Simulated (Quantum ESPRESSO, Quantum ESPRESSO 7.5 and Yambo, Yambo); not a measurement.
# ZrS2 (P-3m1): G0W0 with Yambo, start to end

How does a plane-wave GW calculation on ZrS2 (P-3m1) run from the first input to the gap?

Calculated with Quantum ESPRESSO 7.5 and Yambo 5.3.0; PBE and many-body steps on it, plane waves.

**The experiments to reproduce.**

- Gap 1.68 eV: fundamental indirect gap, quoted from earlier experiment; bulk crystal (quoted in “Stress-Tuned Optical Transitions in Layered 1T-MX2 (M= Hf, Zr, Sn; X= S, Se) Crystals”, 2022, arxiv:2210.12074).

## Step 1: The starting structure

Symmetry: P-3m1, No. 164, trigonal system. Conventional cell: a = 3.691 Å, b = 3.691 Å, c = 6.041 Å, α = 90.00°, β = 90.00°, γ = 120.00°. Zr has 6 S at 2.57 Å nearest. S has 3 Zr at 2.57 Å nearest. Farther neighbours and most contacts between anions are not listed.

As a file:

```cif
data_structure
_symmetry_space_group_name_H-M 'P 1'
_symmetry_Int_Tables_number 1
_cell_length_a 3.6914
_cell_length_b 3.6914
_cell_length_c 6.0411
_cell_angle_alpha 90.000
_cell_angle_beta 90.000
_cell_angle_gamma 120.000
_cell_volume 71.29
loop_
_atom_site_label
_atom_site_type_symbol
_atom_site_fract_x
_atom_site_fract_y
_atom_site_fract_z
_atom_site_occupancy
Zr1 Zr 0.00000 0.00000 0.00000 1
S2 S 0.66667 0.33333 0.76209 1
S3 S 0.33333 0.66667 0.23791 1
```

The cell and positions are those that the Materials Project relaxed with its own functionals (PBE, PBE+U or r2SCAN), kept fixed.

## Step 2: Ground state

This step: Quantum ESPRESSO 7.5; DFT, PBE with spin-orbit coupling, plane waves, norm-conserving pseudopotentials.

The ground-state density comes first.

pw.in reads:

```
&control
  calculation = 'scf'
  prefix = 'x'
  outdir = 'o'
  pseudo_dir = 'pseudo'
/
&system
  ibrav = 0
  nat = 3
  ntyp = 2
  ecutwfc = 58.0
  nbnd = 34
  force_symmorphic = .true.
  noncolin = .true.
  lspinorb = .true.
/
&electrons
  conv_thr = 1e-10
  electron_maxstep = 80
  mixing_beta = 0.5
/
ATOMIC_SPECIES
  Zr 91.224 Zr.upf
  S 32.06 S.upf
CELL_PARAMETERS angstrom
  3.6913825498 0.0000000000 0.0000000000
  -1.8456912749 3.1968310632 0.0000000000
  0.0000000000 0.0000000000 6.0410770100
ATOMIC_POSITIONS crystal
  Zr 0.0000000000 0.0000000000 0.0000000000
  S 0.6666666667 0.3333333333 0.7620900300
  S 0.3333333333 0.6666666667 0.2379099700
K_POINTS automatic
  6 6 4 0 0 0
```

Launch:

```console
> OMP_NUM_THREADS=1 mpirun -n 4 pw.x -nk 4 -in pw.in > pw.out
```

Log:

```text
Program PWSCF v.7.5 starts

     This program is part of the open-source Quantum ESPRESSO suite
     for quantum simulation of materials; please cite
         "P. Giannozzi et al., J. Phys.:Condens. Matter 21 395502 (2009);
         "P. Giannozzi et al., J. Phys.:Condens. Matter 29 465901 (2017);
         "P. Giannozzi et al., J. Chem. Phys. 152 154105 (2020);
     in publications or presentations arising from this work. More details at
     Message from routine setup:
     using ibrav=0 with symmetry is DISCOURAGED, use correct ibrav instead

     G-vector sticks info

     bravais-lattice index     =            0
     lattice parameter (alat)  =       6.9757  a.u.
     unit-cell volume          =     481.0827 (a.u.)^3
     number of atoms/cell      =            3
     number of atomic types    =            2
     number of electrons       =        24.00
     number of Kohn-Sham states=           34
     kinetic-energy cutoff     =      58.0000  Ry
     charge density cutoff     =     232.0000  Ry
     scf convergence threshold =      1.0E-10
     mixing beta               =       0.5000
     number of iterations used =            8  plain     mixing
     Exchange-correlation= PBE
                           (   1   4   3   4   0   0   0)
     Non magnetic calculation with spin-orbit

     celldm(1)=   6.975702  celldm(2)=   0.000000  celldm(3)=   0.000000
     celldm(4)=   0.000000  celldm(5)=   0.000000  celldm(6)=   0.000000

     crystal axes: (cart. coord. in units of alat)
               a(1) = (   1.000000   0.000000   0.000000 )
               a(2) = (  -0.500000   0.866025   0.000000 )
               a(3) = (   0.000000   0.000000   1.636535 )

     reciprocal axes: (cart. coord. in units 2 pi/alat)
               b(1) = (  1.000000  0.577350 -0.000000 )
               b(2) = (  0.000000  1.154701  0.000000 )
               b(3) = (  0.000000 -0.000000  0.611047 )
     Pseudo is Norm-conserving + core correction, Zval = 12.0
     Generated using ONCVPSP code by D. R. Hamann
     Using radial grid of 1622 points, 10 beta functions with:
     Pseudo is Norm-conserving + core correction, Zval =  6.0
     Generated using ONCVPSP code by D. R. Hamann
     Using radial grid of 1146 points, 10 beta functions with:
     Zr               12.00    91.22400     Zr( 1.00)
     S                 6.00    32.06000     S ( 1.00)

     12 Sym. Ops., with inversion, found

   Cartesian axes

     site n.     atom                  positions (alat units)
         1        Zr     tau(   1) = (   0.0000000   0.0000000   0.0000000  )
         2        S      tau(   2) = (   0.5000000   0.2886751   1.2471871  )
         3        S      tau(   3) = (  -0.0000000   0.5773503   0.3893480  )

     number of k points=    24
                       cart. coord. in units 2pi/alat
        k(    1) = (   0.0000000   0.0000000   0.0000000), wk =   0.0069444
        k(    2) = (   0.0000000   0.0000000   0.1527618), wk =   0.0138889
        k(    3) = (   0.0000000   0.0000000  -0.3055235), wk =   0.0069444
        k(    4) = (   0.0000000   0.1924501   0.0000000), wk =   0.0416667
        k(    5) = (   0.0000000   0.1924501   0.1527618), wk =   0.0416667
        k(    6) = (   0.0000000   0.1924501  -0.3055235), wk =   0.0416667
        k(    7) = (   0.0000000   0.3849002   0.0000000), wk =   0.0416667
        k(    8) = (   0.0000000   0.3849002   0.1527618), wk =   0.0416667
        k(    9) = (   0.0000000   0.3849002  -0.3055235), wk =   0.0416667
        k(   10) = (   0.0000000  -0.5773503   0.0000000), wk =   0.0208333
     [... 12 further rows ...]
        k(   23) = (   0.0000000   0.3849002  -0.1527618), wk =   0.0416667
        k(   24) = (  -0.1666667   0.4811252  -0.1527618), wk =   0.0833333

     Dense  grid:    28651 G-vectors     FFT dimensions: (  36,  36,  60)

     Initial potential from superposition of free atoms

     starting charge      23.9976, renormalised to      24.0000
     Starting wfcs are   36 randomized atomic wfcs

     per-process dynamical memory:    65.5 Mb

     Self-consistent Calculation

     iteration #  1     ecut=    58.00 Ry     beta= 0.50

     Threshold (ethr) on eigenvalues was too large:
     Diagonalizing with lowered threshold

     total energy              =    -145.67257974 Ry
     estimated scf accuracy    <       0.20853502 Ry

     iteration #  2     ecut=    58.00 Ry     beta= 0.50

     total energy              =    -145.70165834 Ry
     estimated scf accuracy    <       0.09263291 Ry

     iteration #  3     ecut=    58.00 Ry     beta= 0.50

     total energy              =    -145.72549111 Ry
     estimated scf accuracy    <       0.01926905 Ry

     iteration #  4     ecut=    58.00 Ry     beta= 0.50

     total energy              =    -145.72777608 Ry
     estimated scf accuracy    <       0.00107966 Ry

     iteration #  5     ecut=    58.00 Ry     beta= 0.50

     total energy              =    -145.72791192 Ry
     estimated scf accuracy    <       0.00033128 Ry

     iteration #  6     ecut=    58.00 Ry     beta= 0.50

     total energy              =    -145.72795551 Ry
     estimated scf accuracy    <       0.00000600 Ry

     iteration #  7     ecut=    58.00 Ry     beta= 0.50

     total energy              =    -145.72795914 Ry
     estimated scf accuracy    <       0.00000257 Ry

     iteration #  8     ecut=    58.00 Ry     beta= 0.50

     total energy              =    -145.72795928 Ry
     estimated scf accuracy    <       0.00000051 Ry

     iteration #  9     ecut=    58.00 Ry     beta= 0.50

     total energy              =    -145.72795937 Ry
     estimated scf accuracy    <          9.6E-09 Ry

     iteration # 10     ecut=    58.00 Ry     beta= 0.50

     total energy              =    -145.72795937 Ry
     estimated scf accuracy    <          5.2E-09 Ry

     iteration # 11     ecut=    58.00 Ry     beta= 0.50

     total energy              =    -145.72795937 Ry
     estimated scf accuracy    <          3.1E-10 Ry

     iteration # 12     ecut=    58.00 Ry     beta= 0.50

     total energy              =    -145.72795937 Ry
     estimated scf accuracy    <          1.4E-10 Ry

     iteration # 13     ecut=    58.00 Ry     beta= 0.50

     End of self-consistent calculation

          k = 0.0000 0.0000 0.0000 (  3633 PWs)   bands (ev):

   -42.4877 -42.4877 -21.6653 -21.6653 -19.9486 -19.9486 -19.8445 -19.8445
    -6.0822  -6.0822  -4.6868  -4.6868   2.2863   2.2863   3.7089   3.7089
     3.7239   3.7239   6.3333   6.3333   6.4452   6.4452   6.4686   6.4686
     8.0683   8.0683   8.0741   8.0741   8.9183   8.9183  11.4876  11.4876
    11.4891  11.4891

          k = 0.0000 0.0000 0.1528 (  3598 PWs)   bands (ev):

   -42.4877 -42.4877 -21.6653 -21.6653 -19.9487 -19.9487 -19.8443 -19.8443
    -5.9995  -5.9995  -4.8196  -4.8196   2.6460   2.6460   3.7225   3.7225
     3.7373   3.7373   5.7126   5.7126   6.3140   6.3140   6.3956   6.3956
     8.0567   8.0567   8.0611   8.0611   9.1233   9.1233  11.6268  11.6268
    11.6274  11.6274

          k = 0.0000 0.0000-0.3055 (  3616 PWs)   bands (ev):

   -42.4877 -42.4877 -21.6654 -21.6654 -19.9489 -19.9489 -19.8444 -19.8444
    -5.8961  -5.8961  -4.9714  -4.9714   3.1729   3.1729   3.7365   3.7365
     3.7510   3.7510   4.9207   4.9207   6.2641   6.2641   6.3470   6.3470
     8.0444   8.0444   8.0479   8.0479   9.2323   9.2323  11.7729  11.7729
    11.7753  11.7753

          k = 0.0000 0.1925 0.0000 (  3585 PWs)   bands (ev):

     [... further k-points ...]

     highest occupied, lowest unoccupied level (ev):     6.4686    7.5134

!    total energy              =    -145.72795937 Ry
     estimated scf accuracy    <          1.0E-12 Ry

     The total energy is the sum of the following terms:
     one-electron contribution =     -55.19246752 Ry
     hartree contribution      =      35.41790825 Ry
     xc contribution           =     -32.73629835 Ry
     ewald contribution        =     -93.21710175 Ry

     convergence has been achieved in  13 iterations

     XML data file, charge density, pseudopotentials, collected wavefunctions

=------------------------------------------------------------------------------=
   JOB DONE.
=------------------------------------------------------------------------------=
```

It took 22 s on 4 MPI ranks of AMD EPYC 7R43, shared host; peak memory 0.53 GiB; 88 s of CPU time.

This step gave:

* total energy: -1982.7299 eV
* gap: 1.045 eV
* k of the valence top: 0, 0, 0
* k of the conduction bottom: 0, -0.5, -0.5
* least direct gap: 1.600 eV

The gap is indirect, with the least direct gap 0.55 eV higher.

## Step 3: Bands along the symmetry lines

The cheap functional maps the bands first; the places of the edges decide which points the dearer methods must see.

pw.in reads:

```
&control
  calculation = 'bands'
  prefix = 'x'
  outdir = 'o'
  pseudo_dir = 'pseudo'
/
&system
  ibrav = 0
  nat = 3
  ntyp = 2
  ecutwfc = 58.0
  nbnd = 36
  force_symmorphic = .true.
  noncolin = .true.
  lspinorb = .true.
/
&electrons
  conv_thr = 1e-9
  electron_maxstep = 80
  diago_full_acc = .true.
  diago_thr_init = 5e-6
/
ATOMIC_SPECIES
  Zr 91.224 Zr.upf
  S 32.06 S.upf
CELL_PARAMETERS angstrom
  3.6913825498 0.0000000000 0.0000000000
  -1.8456912749 3.1968310632 0.0000000000
  0.0000000000 0.0000000000 6.0410770100
ATOMIC_POSITIONS crystal
  Zr 0.0000000000 0.0000000000 0.0000000000
  S 0.6666666667 0.3333333333 0.7620900300
  S 0.3333333333 0.6666666667 0.2379099700
K_POINTS crystal
  75
  0.00000000 0.00000000 0.00000000 1
  0.06250000 0.00000000 0.00000000 1
  0.12500000 0.00000000 0.00000000 1
  0.18750000 0.00000000 0.00000000 1
  0.25000000 0.00000000 0.00000000 1
  0.31250000 0.00000000 0.00000000 1
  0.37500000 0.00000000 0.00000000 1
  0.43750000 0.00000000 0.00000000 1
  0.50000000 0.00000000 0.00000000 1
  0.47916667 0.04166667 0.00000000 1
  0.45833333 0.08333333 0.00000000 1
  0.43750000 0.12500000 0.00000000 1
  0.41666666 0.16666666 0.00000000 1
  0.39583333 0.20833333 0.00000000 1
  0.37500000 0.25000000 0.00000000 1
  0.35416666 0.29166666 0.00000000 1
  0.33333333 0.33333333 0.00000000 1
  0.29166666 0.29166666 0.00000000 1
  0.25000000 0.25000000 0.00000000 1
  0.20833333 0.20833333 0.00000000 1
  0.16666666 0.16666666 0.00000000 1
  0.12500000 0.12500000 0.00000000 1
  0.08333333 0.08333333 0.00000000 1
  0.04166667 0.04166667 0.00000000 1
  0.00000000 0.00000000 0.00000000 1
  0.00000000 0.00000000 0.06250000 1
  0.00000000 0.00000000 0.12500000 1
  0.00000000 0.00000000 0.18750000 1
  0.00000000 0.00000000 0.25000000 1
  0.00000000 0.00000000 0.31250000 1
  0.00000000 0.00000000 0.37500000 1
  0.00000000 0.00000000 0.43750000 1
  0.00000000 0.00000000 0.50000000 1
  0.06250000 0.00000000 0.50000000 1
  0.12500000 0.00000000 0.50000000 1
  0.18750000 0.00000000 0.50000000 1
  0.25000000 0.00000000 0.50000000 1
  0.31250000 0.00000000 0.50000000 1
  0.37500000 0.00000000 0.50000000 1
  0.43750000 0.00000000 0.50000000 1
  0.50000000 0.00000000 0.50000000 1
  0.47916667 0.04166667 0.50000000 1
  0.45833333 0.08333333 0.50000000 1
  0.43750000 0.12500000 0.50000000 1
  0.41666666 0.16666666 0.50000000 1
  0.39583333 0.20833333 0.50000000 1
  0.37500000 0.25000000 0.50000000 1
  0.35416666 0.29166666 0.50000000 1
  0.33333333 0.33333333 0.50000000 1
  0.29166666 0.29166666 0.50000000 1
  0.25000000 0.25000000 0.50000000 1
  0.20833333 0.20833333 0.50000000 1
  0.16666666 0.16666666 0.50000000 1
  0.12500000 0.12500000 0.50000000 1
  0.08333333 0.08333333 0.50000000 1
  0.04166667 0.04166667 0.50000000 1
  0.00000000 0.00000000 0.50000000 1
  0.50000000 0.00000000 0.50000000 1
  0.50000000 0.00000000 0.43750000 1
  0.50000000 0.00000000 0.37500000 1
  0.50000000 0.00000000 0.31250000 1
  0.50000000 0.00000000 0.25000000 1
  0.50000000 0.00000000 0.18750000 1
  0.50000000 0.00000000 0.12500000 1
  0.50000000 0.00000000 0.06250000 1
  0.50000000 -0.00000000 0.00000000 1
  0.33333333 0.33333333 0.50000000 1
  0.33333333 0.33333333 0.43750000 1
  0.33333333 0.33333333 0.37500000 1
  0.33333333 0.33333333 0.31250000 1
  0.33333333 0.33333333 0.25000000 1
  0.33333333 0.33333333 0.18750000 1
  0.33333333 0.33333333 0.12500000 1
  0.33333333 0.33333333 0.06250000 1
  0.33333333 0.33333333 0.00000000 1
```

Log:

```text
[banner, memory and clock lines left out]
Program PWSCF v.7.5 starts

     Atomic positions and unit cell read from directory:
     o/x.save/

     Message from routine setup:
     using ibrav=0 with symmetry is DISCOURAGED, use correct ibrav instead

     G-vector sticks info

     bravais-lattice index     =            0
     lattice parameter (alat)  =       6.9757  a.u.
     unit-cell volume          =     481.0827 (a.u.)^3
     number of atoms/cell      =            3
     number of atomic types    =            2
     number of electrons       =        24.00
     number of Kohn-Sham states=           36
     kinetic-energy cutoff     =      58.0000  Ry
     charge density cutoff     =     232.0000  Ry
     Exchange-correlation= PBE
                           (   1   4   3   4   0   0   0)
     Non magnetic calculation with spin-orbit

     celldm(1)=   6.975702  celldm(2)=   0.000000  celldm(3)=   0.000000
     celldm(4)=   0.000000  celldm(5)=   0.000000  celldm(6)=   0.000000

     crystal axes: (cart. coord. in units of alat)
               a(1) = (   1.000000   0.000000   0.000000 )
               a(2) = (  -0.500000   0.866025   0.000000 )
               a(3) = (   0.000000   0.000000   1.636535 )

     reciprocal axes: (cart. coord. in units 2 pi/alat)
               b(1) = (  1.000000  0.577350 -0.000000 )
               b(2) = (  0.000000  1.154701  0.000000 )
               b(3) = (  0.000000 -0.000000  0.611047 )
     Pseudo is Norm-conserving + core correction, Zval = 12.0
     Generated using ONCVPSP code by D. R. Hamann
     Using radial grid of 1622 points, 10 beta functions with:
     Pseudo is Norm-conserving + core correction, Zval =  6.0
     Generated using ONCVPSP code by D. R. Hamann
     Using radial grid of 1146 points, 10 beta functions with:
     Zr               12.00    91.22400     Zr( 1.00)
     S                 6.00    32.06000     S ( 1.00)

     12 Sym. Ops., with inversion, found

   Cartesian axes

     site n.     atom                  positions (alat units)
         1        Zr     tau(   1) = (   0.0000000   0.0000000   0.0000000  )
         2        S      tau(   2) = (   0.5000000   0.2886751   1.2471871  )
         3        S      tau(   3) = (  -0.0000000   0.5773503   0.3893480  )

     number of k points=    75
                       cart. coord. in units 2pi/alat
        k(    1) = (   0.0000000   0.0000000   0.0000000), wk =   0.0133333
        k(    2) = (   0.0625000   0.0360844   0.0000000), wk =   0.0133333
        k(    3) = (   0.1250000   0.0721688   0.0000000), wk =   0.0133333
[...]
[... 63 further rows ...]
        k(   74) = (   0.3333333   0.5773503   0.0381904), wk =   0.0133333
        k(   75) = (   0.3333333   0.5773503   0.0000000), wk =   0.0133333

     Dense  grid:    28651 G-vectors     FFT dimensions: (  36,  36,  60)

     The potential is recalculated from file :
     o/x.save/charge-density

     Starting wfcs are   36 randomized atomic wfcs

     Band Structure Calculation

     End of band structure calculation

          k = 0.0000 0.0000 0.0000 (  3633 PWs)   bands (ev):

   -42.4877 -42.4877 -21.6653 -21.6653 -19.9486 -19.9486 -19.8445 -19.8445
    -6.0822  -6.0822  -4.6868  -4.6868   2.2863   2.2863   3.7089   3.7089
     3.7239   3.7239   6.3333   6.3333   6.4452   6.4452   6.4686   6.4686
[...]
11.4891  11.4891  12.2574  12.2575

          k = 0.0625 0.0361 0.0000 (  3615 PWs)   bands (ev):

[...]
11.4688  11.4688  12.4377  12.4377

          k = 0.1250 0.0722 0.0000 (  3585 PWs)   bands (ev):

[...]
11.4379  11.4379  12.9133  12.9133

[...]
k = 0.3333 0.5774 0.0382 (  3576 PWs)   bands (ev):

[...]
11.5170  11.5170  14.3491  14.3491

          k = 0.3333 0.5774 0.0000 (  3576 PWs)   bands (ev):

[...]
3.2331   3.2331   4.5078   4.5078   4.5196   4.5196   5.0735   5.0735
     8.6814   8.6814   9.6334   9.6334   9.7052   9.7052  11.4729  11.4729
    11.4990  11.4990  14.3323  14.3323

     XML data file, pseudopotentials, collected wavefunctions
```

The job ended after 21 s (4 MPI ranks; peak memory 0.37 GiB; 82 s of CPU time).

Numbers from this step:

```yaml
gap: 1.020 eV
k_of_the_valence_top: 0.125, 0, 0
k_of_the_conduction_bottom: 0.5, 0, 0.5
least_direct_gap: 1.600 eV
```

The gap is 1.020 eV, −0.024 eV from the run before at this level.

The electronic bands at the labelled points (eV, zero at the top of the highest filled band):

```csv
point,band 21,band 22,band 23,band 24,band 25,band 26,band 27,band 28
Γ,-0.05,-0.05,-0.02,-0.02,1.58,1.58,1.58,1.58
halfway,-0.98,-0.98,-0.37,-0.37,1.49,1.49,2.69,2.69
M,-1.66,-1.66,-1.16,-1.16,1.19,1.19,3.23,3.23
halfway,-2.02,-2.02,-1.46,-1.46,1.86,1.86,3.16,3.16
K,-1.97,-1.97,-1.42,-1.42,2.19,2.19,3.14,3.14
halfway,-1.59,-1.59,-0.47,-0.47,1.93,1.93,2.45,2.45
Γ,-0.05,-0.05,-0.02,-0.02,1.58,1.58,1.58,1.58
halfway,-0.18,-0.18,-0.10,-0.10,1.56,1.56,1.57,1.57
A,-0.23,-0.23,-0.15,-0.15,1.55,1.55,1.55,1.55
halfway,-0.97,-0.97,-0.66,-0.66,1.41,1.41,2.73,2.73
L,-0.99,-0.99,-0.78,-0.78,1.02,1.02,3.22,3.22
halfway,-1.72,-1.72,-1.08,-1.08,1.65,1.65,3.15,3.15
H,-1.75,-1.75,-1.75,-1.75,2.28,2.28,2.90,2.90
halfway,-1.63,-1.63,-0.64,-0.64,2.08,2.08,2.18,2.18
A,-0.23,-0.23,-0.15,-0.15,1.55,1.55,1.55,1.55
jump to L,-0.99,-0.99,-0.78,-0.78,1.02,1.02,3.22,3.22
halfway,-1.22,-1.22,-1.05,-1.05,1.12,1.12,3.22,3.22
M,-1.66,-1.66,-1.16,-1.16,1.19,1.19,3.23,3.23
jump to H,-1.75,-1.75,-1.75,-1.75,2.28,2.28,2.90,2.90
halfway,-1.86,-1.86,-1.62,-1.62,2.24,2.24,3.01,3.01
K,-1.97,-1.97,-1.42,-1.42,2.19,2.19,3.14,3.14
```

(Continued in part 2 of 3.)

[Paths, hosts, dates, memory and timing lines, banners, echoed tables and standing remarks are left out of the program output.]

[Logs are printed without paths, hosts, clocks, repeated set-up lines and the standing remarks that a program may print on its own settings, such as how far it seeks lower states.]

[Runs of the session that timed out or met a known fault of the program may be left out.]

[Hosts, paths, dates, database ids (printed as entryN), source tags and the programs' standing remarks are cut or masked in the printed files.]
